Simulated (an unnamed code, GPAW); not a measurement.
# Polarisability and absorbance of two-dimensional TiTe2

Aim: how much light one layer of TiTe2 absorbs, and at which energies. The cell is first relaxed with the unnamed code.

Method: DFT, revPBE, plane-wave PAW (GPAW data sets), scalar-relativistic, RPA, optical limit, in GPAW 26.7.0.

## 1. The starting structure

The cell holds 3 atoms: 2 Te and 1 Ti. Its edges and angles: a = 3.777 Å, b = 3.777 Å, c = 30.631 Å, α = 90.0°, β = 90.0°, γ = 60.0°. It derives from TiTe2. One layer cut from layered TiTe2. Vacuum lies along c. The height across the vacuum is the one that the program set for its solve, not the one typed.

Coordinates:

```cif
data_structure
_symmetry_space_group_name_H-M 'P 1'
_symmetry_Int_Tables_number 1
_cell_length_a 3.7770
_cell_length_b 3.7770
_cell_length_c 30.6307
_cell_angle_alpha 90.000
_cell_angle_beta 90.000
_cell_angle_gamma 60.000
_cell_volume 378.43
loop_
_atom_site_label
_atom_site_type_symbol
_atom_site_fract_x
_atom_site_fract_y
_atom_site_fract_z
_atom_site_occupancy
Te1 Te 0.00000 0.00000 0.37268 1
Te2 Te 0.66667 0.66667 0.26118 1
Ti3 Ti 0.33333 0.33333 0.31693 1
```

## 2. Relaxation

Spectra hang on bond lengths, so the cell is first brought to its minimum.

This step: DFT, revPBE, plane-wave PAW, default files, scalar-relativistic, relaxation (unnamed code).

Input file input.yaml:

```yaml
crystal:
  lattice:
    - [3.777, 0.0, 0.0]
    - [1.8885, 3.27097795, 0.0]
    - [0.0, 0.0, 19.4153488]
  atoms:
    - { symbol: Te, position: [0.0, 0.0, 0.58795487] }
    - { symbol: Te, position: [0.66666667, 0.66666667, 0.41204513] }
    - { symbol: Ti, position: [0.33333333, 0.33333333, 0.5] }
  periodic: [true, true, false]
kpoints:
  mp_grid: { grid: [7, 7, 1] }
scf:
  occupations: { method: fermi_dirac, width: 0.05 }
hamiltonian:
  xc: revpbe
output:
  forces: true
  stress: true
relax:
  f_tol: 0.02
  max_steps: 50
  cell: {}
```

Launch:

```
> dft run input.yaml --threads 1 --pin off --max-ram 4096MiB --backend cpu --events-out ev --progress --plain --runs-dir out
```

Numbers of over 12 decimals in the logs are rounded to 6 here.

Log:

```text
Warning: crystal.periodic: the lattice vector that does not repeat stood 0.000° off the slab's normal, 19.415 Å along it as the deck builds it. The run solves the slab on a vector along the normal, 30.631 Å long, with every atom where it was (on the deck's vector they left 16.00 Å outside them, and the widest stretch free of ions among them is 1.71 Å). A fractional position that the run reports is one of the run's ce [...]
crystal.periodic: the lattice vector that does not repeat stood 0.000° off the slab's normal, 19.415 Å along it as the deck builds it. The run solves the slab on a vector along the normal, 30.631 Å long, with every atom where it was (on the deck's vector they left 16.00 Å outside them, and the widest stretch free of ions among them is 1.71 Å). A fractional position that the run reports is one of the run's cell, which [...]
Engine: dft, aarch64-unknown-linux-gnu
Pseudopotentials: kind: paw
Pseudopotential: Te, paw, valence charge 16, recommended cutoff 420 eV (normal), Te.paw
Pseudopotential: Ti, paw, valence charge 12, recommended cutoff 420 eV (normal), Ti.paw
Functional definition: revPBE
  parameter kappa = 1.245
  parameter beta = 0.066725
  exchange = pbe_x(kappa = kappa, mu = beta*pi^2/3)
  correlation = pbe_c(beta = beta)
Crystal: 3 atoms, lattice volume = 378.426 Å³
Basis set: ecut = 420 eV, 7375 PW (Γ), exchange–correlation on 54×54×432 points (8 copies of the dense FFT grid, shifted against one another)
Bands: 27, of which v1, the nominal top of the filled ones, is band 22 counted from 1 (21 counted from 0)
Symmetry: 12 space group operations
Space group: P-3m1 (ITA 164), of the structure as read, at distance tolerance 7.2e-5 Å
k-points: 8 of 49
Non-local potential: Te, projectors of the file, l = 0: 2, l = 1: 2, l = 2: 2, l = 3: 2
Non-local potential: Ti, projectors of the file, l = 0: 3, l = 1: 2, l = 2: 3, l = 3: 1
PAW form: soft (Blöchl's): semilocal exchange-correlation on the pseudo side does not see the compensation charge
PAW frozen core: Te, regenerated for the run's functional, and the local potential with it (the file was generated under x = pbe(κ = 0.804, μ = 0.219515), c = pbe(β = 0.066725))
PAW frozen core: Ti, regenerated for the run's functional, and the local potential with it (the file was generated under x = pbe(κ = 0.804, μ = 0.219515), c = pbe(β = 0.066725))
PAW one-centre angular grid: Te, 590 points (default); XC on 64 Gauss nodes
PAW one-centre angular grid: Ti, 590 points (default); XC on 64 Gauss nodes
Initial density: superposition of atomic densities (neutral atoms: chi_scale 0, normalization atom), corrected by the library's trained network
Initial wavefunctions: pseudopotential atomic-orbital guess
Functional: x = revpbe(κ = 1.245, μ = 0.219515), c = pbe(β = 0.066725)
SCF iter   1: F=—  HF=-16477.477854 eV  |F-HF|=—  |Δ(HF+E_count)|=         —  Δρ=2.69e-3  dr2=6.57e-2  ethr=1.77e-3  ⟨swp⟩=12.5  Hψ=1376  notcnv=0
preconditioner: auto → LDOS  [metal: Δε(μ)=0.085 eV  Ē_g=6.192 eV  σ=0.050 eV  W_gap=0.36  n_scr=18 (ndim 8)  ℏωp=7.6 eV  f_vac=0.754  D(μ)=2.02/eV (n_scr^D=8)  β→1.0]
SCF iter   2: F=—  HF=-16477.474614 eV  |F-HF|=—  |Δ(HF+E_count)|=   3.24e-3  Δρ=1.81e-3  dr2=2.99e-2  ethr=1.49e-4  ⟨swp⟩=3.8  Hψ=522  notcnv=0
SCF iter   3: F=—  HF=-16477.472363 eV  |F-HF|=—  |Δ(HF+E_count)|=   2.25e-3  Δρ=3.66e-4  dr2=1.05e-3  ethr=6.80e-5  ⟨swp⟩=2.2  Hψ=292  notcnv=0
SCF iter   4: F=—  HF=-16477.472445 eV  |F-HF|=—  |Δ(HF+E_count)|=   8.24e-5  Δρ=1.31e-4  dr2=9.28e-5  ethr=2.39e-6  ⟨swp⟩=4.0  Hψ=485  notcnv=0
SCF iter   5: F=—  HF=-16477.472502 eV  |F-HF|=—  |Δ(HF+E_count)|=   5.63e-5  Δρ=3.96e-5  dr2=4.01e-6  ethr=2.11e-7  ⟨swp⟩=3.0  Hψ=450  notcnv=0
SCF iter   6: F=—  HF=-16477.472507 eV  |F-HF|=—  |Δ(HF+E_count)|=   5.80e-6  Δρ=2.01e-5  dr2=2.43e-6  ethr=9.12e-9  ⟨swp⟩=3.1  Hψ=470  notcnv=0
SCF iter   7: F=-16477.472507 eV  HF=-16477.472507 eV  |F-HF|=8.16e-8  |Δ(HF+E_count)|=   4.14e-7  Δρ=3.30e-6  dr2=3.26e-8  ethr=2.27e-10  ⟨swp⟩=6.4  Hψ=1198  notcnv=0
SCF 1 converged in 7 iterations: F = -16477.472507 eV  dr2 = 3.26e-8
  greatest PAW one-centre occupation: 0.999 electrons in one spin orbital (limit 2), on the Ti atom at site 2 (counted from 0), in its partial waves of l = 0
relax step   1: F+E_penalty+E_count = -16477.47250710 eV  Δ(F+E_penalty+E_count) = +0.000e0 eV  max|allowed force component| = 3.286e-1 eV/Å  Δτ_max = 0.0000 Å  P = +1.173 N/m  Ω = 378.426 Å³  fix = [c, alpha, beta]  reactions: c +0.000 N/m  (7 SCF iters, dr2 threshold 1.00e-7 eV, accepted)
Crystal: 3 atoms, lattice volume = 381.115 Å³
Basis set: ecut = 420 eV, 7483 PW (Γ), exchange–correlation on 54×54×432 points (8 copies of the dense FFT grid, shifted against one another)
Initial density: handed on by an earlier stage of this run
Initial wavefunctions: those handed on with the density
iter 1 solved again at ethr=2.82e-4 eV; its pass at ethr=3.10e-3 eV (dr2=1.24e-1 eV) is discarded
SCF iter   1: F=—  HF=-16477.471309 eV  |F-HF|=—  |Δ(HF+E_count)|=         —  Δρ=3.26e-3  dr2=1.06e-1  ethr=2.82e-4  ⟨swp⟩=2.0  Hψ=1289  notcnv=0
preconditioner: auto → LDOS  [insulator: Δε(μ)=0.158 eV  Ē_g=5.969 eV  σ=0.050 eV  W_gap=0.50  n_scr=18 (ndim 8)  ℏωp=7.6 eV  f_vac=0.748  D(μ)=2.40/eV (n_scr^D=10)  ε∞_Penn≈2.6  β→1.0]
SCF iter   2: F=—  HF=-16477.463818 eV  |F-HF|=—  |Δ(HF+E_count)|=   7.49e-3  Δρ=1.48e-3  dr2=2.63e-2  ethr=2.41e-4  ⟨swp⟩=3.0  Hψ=328  notcnv=0
SCF iter   3: F=—  HF=-16477.462732 eV  |F-HF|=—  |Δ(HF+E_count)|=   1.09e-3  Δρ=4.51e-4  dr2=2.92e-3  ethr=5.98e-5  ⟨swp⟩=3.0  Hψ=371  notcnv=0
SCF iter   4: F=—  HF=-16477.462451 eV  |F-HF|=—  |Δ(HF+E_count)|=   2.81e-4  Δρ=1.76e-4  dr2=1.47e-4  ethr=6.63e-6  ⟨swp⟩=3.9  Hψ=473  notcnv=0
SCF iter   5: F=—  HF=-16477.462501 eV  |F-HF|=—  |Δ(HF+E_count)|=   5.01e-5  Δρ=3.59e-5  dr2=2.88e-6  ethr=3.35e-7  ⟨swp⟩=3.8  Hψ=487  notcnv=0
SCF iter   6: F=—  HF=-16477.462508 eV  |F-HF|=—  |Δ(HF+E_count)|=   6.21e-6  Δρ=9.02e-6  dr2=3.72e-7  ethr=6.82e-10  ⟨swp⟩=7.8  Hψ=1012  notcnv=0
SCF iter   7: F=-16477.462508 eV  HF=-16477.462508 eV  |F-HF|=2.61e-8  |Δ(HF+E_count)|=   2.98e-7  Δρ=1.53e-6  dr2=7.57e-9  ethr=6.82e-10  ⟨swp⟩=5.0  Hψ=712  notcnv=0
SCF 2 converged in 7 iterations: F = -16477.462508 eV  dr2 = 7.57e-9
relax step   2: F+E_penalty+E_count = -16477.46250796 eV  Δ(F+E_penalty+E_count) = +9.999e-3 eV  max|allowed force component| = 4.253e-1 eV/Å  Δτ_max = 0.0921 Å  P = -0.823 N/m  Ω = 381.115 Å³  energy of the carried Pulay correction = -8.339e-5 eV  fix = [c, alpha, beta]  (7 SCF iters, dr2 threshold 3.00e-7 eV, rejected (line search))
Crystal: 3 atoms, lattice volume = 382.158 Å³
iter 1 solved again at ethr=4.06e-5 eV; its pass at ethr=3.10e-3 eV (dr2=1.79e-2 eV) is discarded
SCF iter   1: F=—  HF=-16477.489078 eV  |F-HF|=—  |Δ(HF+E_count)|=         —  Δρ=1.58e-3  dr2=1.98e-2  ethr=4.06e-5  ⟨swp⟩=2.5  Hψ=1321  notcnv=0
preconditioner: auto → LDOS  [insulator: Δε(μ)=0.176 eV  Ē_g=5.957 eV  σ=0.050 eV  W_gap=0.56  n_scr=18 (ndim 8)  ℏωp=7.6 eV  f_vac=0.753  D(μ)=2.43/eV (n_scr^D=10)  ε∞_Penn≈2.6  β→1.0]
SCF iter   2: F=—  HF=-16477.487540 eV  |F-HF|=—  |Δ(HF+E_count)|=   1.54e-3  Δρ=6.60e-4  dr2=3.98e-3  ethr=4.06e-5  ⟨swp⟩=2.0  Hψ=304  notcnv=0
SCF iter   3: F=—  HF=-16477.487510 eV  |F-HF|=—  |Δ(HF+E_count)|=   2.95e-5  Δρ=1.75e-4  dr2=4.54e-4  ethr=9.05e-6  ⟨swp⟩=3.0  Hψ=324  notcnv=0
SCF iter   4: F=—  HF=-16477.487486 eV  |F-HF|=—  |Δ(HF+E_count)|=   2.37e-5  Δρ=8.11e-5  dr2=3.58e-5  ethr=1.03e-6  ⟨swp⟩=3.8  Hψ=457  notcnv=0
SCF iter   5: F=—  HF=-16477.487506 eV  |F-HF|=—  |Δ(HF+E_count)|=   1.94e-5  Δρ=1.49e-5  dr2=8.70e-7  ethr=8.13e-8  ⟨swp⟩=3.2  Hψ=462  notcnv=0
SCF iter   6: F=—  HF=-16477.487556 eV  |F-HF|=—  |Δ(HF+E_count)|=   4.98e-5  Δρ=4.92e-6  dr2=1.14e-7  ethr=1.98e-9  ⟨swp⟩=3.4  Hψ=417  notcnv=0
SCF iter   7: F=—  HF=-16477.487556 eV  |F-HF|=—  |Δ(HF+E_count)|=   1.07e-7  Δρ=8.42e-7  dr2=2.23e-9  ethr=2.60e-10  ⟨swp⟩=3.6  Hψ=454  notcnv=0
SCF iter   8: F=—  HF=-16477.487556 eV  |F-HF|=—  |Δ(HF+E_count)|=   1.56e-8  Δρ=2.43e-7  dr2=2.73e-10  ethr=5.08e-12  ⟨swp⟩=3.2  Hψ=458  notcnv=0
SCF iter   9: F=-16477.487556 eV  HF=-16477.487556 eV  |F-HF|=9.09e-10  |Δ(HF+E_count)|=   3.59e-9  Δρ=4.79e-8  dr2=7.99e-12  ethr=1.00e-12  ⟨swp⟩=7.4  Hψ=1453  notcnv=0
SCF 3 converged in 9 iterations: F = -16477.487556 eV  dr2 = 7.99e-12
relax step   3: F+E_penalty+E_count = -16477.48755571 eV  Δ(F+E_penalty+E_count) = -1.505e-2 eV  max|allowed force component| = 1.879e-2 eV/Å  Δτ_max = 0.0343 Å  P = +0.082 N/m  Ω = 382.158 Å³  energy of the carried Pulay correction = -1.156e-4 eV  fix = [c, alpha, beta]  reactions: c +0.000 N/m  (9 SCF iters, accepted)
[...]
relax step   4: F+E_penalty+E_count = -16477.48777721 eV  Δ(F+E_penalty+E_count) = -2.215e-4 eV  max|allowed force component| = 5.770e-3 eV/Å  Δτ_max = 0.0044 Å  P = +0.052 N/m  Ω = 383.233 Å³  energy of the carried Pulay correction = -1.486e-4 eV  fix = [c, alpha, beta]  reactions: c +0.000 N/m  (6 SCF iters, dr2 threshold 9.39e-9 eV, accepted)
[...]
relax step   5: F+E_penalty+E_count = -16477.48782674 eV  Δ(F+E_penalty+E_count) = -4.953e-5 eV  max|allowed force component| = 2.081e-4 eV/Å  Δτ_max = 0.0031 Å  P = +0.010 N/m  Ω = 384.185 Å³  energy of the carried Pulay correction = -1.779e-4 eV  fix = [c, alpha, beta]  reactions: c +0.000 N/m  (5 SCF iters, dr2 threshold 3.76e-9 eV, accepted)
Initial wavefunctions: pseudopotential atomic-orbital guess (no wavefunctions were taken with the density)
iter 1 solved again at ethr=5.48e-7 eV; its pass at ethr=3.10e-3 eV (dr2=2.41e-4 eV) is discarded
SCF iter   1: F=—  HF=-16477.484187 eV  |F-HF|=—  |Δ(HF+E_count)|=         —  Δρ=8.60e-5  dr2=8.45e-7  ethr=5.48e-7  ⟨swp⟩=5.1  Hψ=2101  notcnv=0
preconditioner: auto → LDOS  [metal: Δε(μ)=0.174 eV  Ē_g=5.974 eV  σ=0.050 eV  W_gap=0.50  n_scr=18 (ndim 8)  ℏωp=7.6 eV  f_vac=0.752  D(μ)=2.26/eV (n_scr^D=10)  β→1.0]
SCF iter   2: F=—  HF=-16477.488005 eV  |F-HF|=—  |Δ(HF+E_count)|=   3.82e-3  Δρ=4.28e-6  dr2=5.54e-7  ethr=1.92e-9  ⟨swp⟩=4.5  Hψ=527  notcnv=0
SCF iter   3: F=—  HF=-16477.487972 eV  |F-HF|=—  |Δ(HF+E_count)|=   3.32e-5  Δρ=4.09e-6  dr2=5.25e-8  ethr=1.26e-9  ⟨swp⟩=3.0  Hψ=337  notcnv=0
SCF iter   4: F=—  HF=-16477.488003 eV  |F-HF|=—  |Δ(HF+E_count)|=   3.10e-5  Δρ=1.33e-6  dr2=1.25e-8  ethr=1.19e-10  ⟨swp⟩=3.5  Hψ=459  notcnv=0
SCF iter   5: F=—  HF=-16477.488004 eV  |F-HF|=—  |Δ(HF+E_count)|=   1.48e-6  Δρ=4.71e-7  dr2=1.04e-9  ethr=2.84e-11  ⟨swp⟩=2.9  Hψ=440  notcnv=0
SCF iter   6: F=—  HF=-16477.488004 eV  |F-HF|=—  |Δ(HF+E_count)|=   9.28e-8  Δρ=8.45e-8  dr2=3.76e-11  ethr=2.36e-12  ⟨swp⟩=3.2  Hψ=462  notcnv=0
SCF iter   7: F=-16477.488004 eV  HF=-16477.488004 eV  |F-HF|=1.78e-9  |Δ(HF+E_count)|=   1.55e-8  Δρ=2.09e-8  dr2=5.36e-12  ethr=1.00e-12  ⟨swp⟩=9.4  Hψ=1196  notcnv=0
SCF 6 converged in 7 iterations: F = -16477.488004 eV  dr2 = 5.36e-12
relax step   6: F+E_penalty+E_count = -16477.48800449 eV  Δ(F+E_penalty+E_count) = -1.777e-4 eV  max|allowed force component| = 2.426e-4 eV/Å  Δτ_max = 0.0000 Å  P = +0.009 N/m  Ω = 384.185 Å³  fix = [c, alpha, beta]  reactions: c +0.000 N/m  stress off target by 8.85e-3 N/m on what of the cell is left free  SCF on the basis re-selected at this cell (its energy is not comparable with the rows above)  (7 SCF iters)
basis re-selected at this cell: Δ(F+E_penalty+E_count) = -1.777e-4 eV, ΔP = -0.001 N/m vs the last step (what re-selecting the basis moved, of the pressure what is left beyond the Pulay correction that the steps carried, after the strain that the cell walked since its last selection, with what the two solves' SCF thresholds leave and, on support functions, any second-order correction that the steps lacked; it is no m [...]
SCF converged after 7 iterations
Free energy (F): -16477.488004 eV
Harris-Foulkes:  -16477.488004 eV  (|F-HF|=1.78e-9)
Internal energy: -16477.471056 eV  (E = F + TS)
E sigma→0 (E₀):  -16477.479530 eV
Entropy (-TS):   -0.016949 eV (-5.650 meV/atom)
Fermi energy:    -4.852105 eV
--- Per-component energies (eV) ---
  E_band       = -1326.604603
  E_kinetic    = 630.657980
  E_local      = -85196.791417  (includes V_loc(G=0)·N_el)
  E_nonlocal   = -614.373431
  E_hartree    = 42556.273702
  E_xc         = -345.915863
  E_vxc        = -329.208219  (∫ρ·V_xc dr)
  E_paw        = -10387.815500  (= ΣΔE_a)
  E_vpaw       = -929.437154  (= ΣTr[D̂ρ^β])
  E_aug_tail   = -0.000222  (compensation charges beyond the density's cutoff)
  E_ewald      = 36880.587132
  E_core_change = -0.093437  (= ΣΔE_core)
  E_smearing   = -0.016949  (= −TS)
  E_closure    = 0.000000  (closes the sum)
  Σ components = -16477.488004   (vs F -16477.488004, Δ=0.00e0)
--- Forces (eV/Å), atoms counted from 1 ---
  atom   1  Te     0.00000000     0.00000000    -0.00024265
  atom   2  Te    -0.00000000     0.00000000     0.00024265
  atom   3  Ti    -0.00000000     0.00000000     0.00000000
  max |Σ_I F_I| component: 9.40e-19 eV/Å
--- 2D stress c σ (N/m, compression-positive) ---
        0.008849      -0.000000       0.000000
       -0.000000       0.008849       0.000000
        0.000000       0.000000       0.000000
  P = ½ c Tr σ = 0.0088 N/m
--- Relaxed structure (5 steps of the walk, 4 accepted, 1 SCFs on fresh bases) ---
  F+E_penalty+E_count = -16477.48800449 eV   max|allowed force component| = 2.426e-4 eV/Å   (the final SCF, on the basis selected at the relaxed cell)
  cell:  # Å, volume = 384.1848 Å³
    - [3.805628, 0, 0]
    - [1.902814, 3.295770, 0]
    - [0, 0, 30.630698]
  atoms:
    - { symbol: Te, position: [0, 0, 0.373555] }
    - { symbol: Te, position: [0.666667, 0.666667, 0.260298] }
    - { symbol: Ti, position: [0.333333, 0.333333, 0.316926] }
```

It took 34 s on 1 thread of Arm Neoverse V2, shared host; peak memory 0.54 GiB.

With the open boundary the program solves in a cell lengthened to 30.6 Å along the normal; volumes below are of that cell.

The steps of the relaxation:

| step | energy less that of the first step (eV) | largest force component (eV/Å) | volume (Å³) |
| --- | --- | --- | --- |
| 1 | 0.0000 | 0.3286 | 378.43 |
| 2 | 0.0100 | 0.4253 | 381.12 |
| 3 | -0.0150 | 0.0188 | 382.16 |
| 4 | -0.0153 | 0.0058 | 383.23 |
| 5 | -0.0153 | 0.0002 | 384.18 |
| 6* | -0.0155 | 0.0002 | 384.18 |

Relaxation steps marked * repeat the geometry before them on a plane-wave basis chosen anew for their cell, so energy and pressure can jump there. Relaxation step 2 was tried and not accepted.

The run keeps the 12 symmetry operations that it works with, so distortions that break them were not tested.

| cell as run | before | after | change |
| --- | --- | --- | --- |
| a (Å) | 3.777 | 3.806 | +0.8 % |
| b (Å) | 3.777 | 3.806 | +0.8 % |

The atoms that moved most (Å, along periodic axes as changes of fractional coordinates times the final cell, across vacuum about the mean position):

| atom | dx | dy | dz | length |
| --- | --- | --- | --- | --- |
| Te2 | 0.000 | 0.000 | -0.027 | 0.027 |
| Te1 | 0.000 | 0.000 | 0.027 | 0.027 |

Final coordinates:

```xyz
3
Lattice="3.8056 0.0000 0.0000 1.9028 3.2958 0.0000 0.0000 0.0000 30.6307" Properties=species:S:1:pos:R:3
Te    0.0000    0.0000   11.4422
Te    3.8056    2.1972    7.9731
Ti    1.9028    1.0986    9.7077
```

The relaxation ends with a largest force component of 2.4e-4 eV/Å.

(Part 1 of 2 ends here.)

[Machine, clock and banner lines and Python warnings are left out of the logs.]

[Logs are printed without paths, hosts, clocks, repeated set-up lines and the standing remarks that a program may print on its own settings, such as how far it seeks lower states.]

[Hosts, paths, dates, database ids (printed as entryN), source tags and the programs' standing remarks are cut or masked in the printed files.]
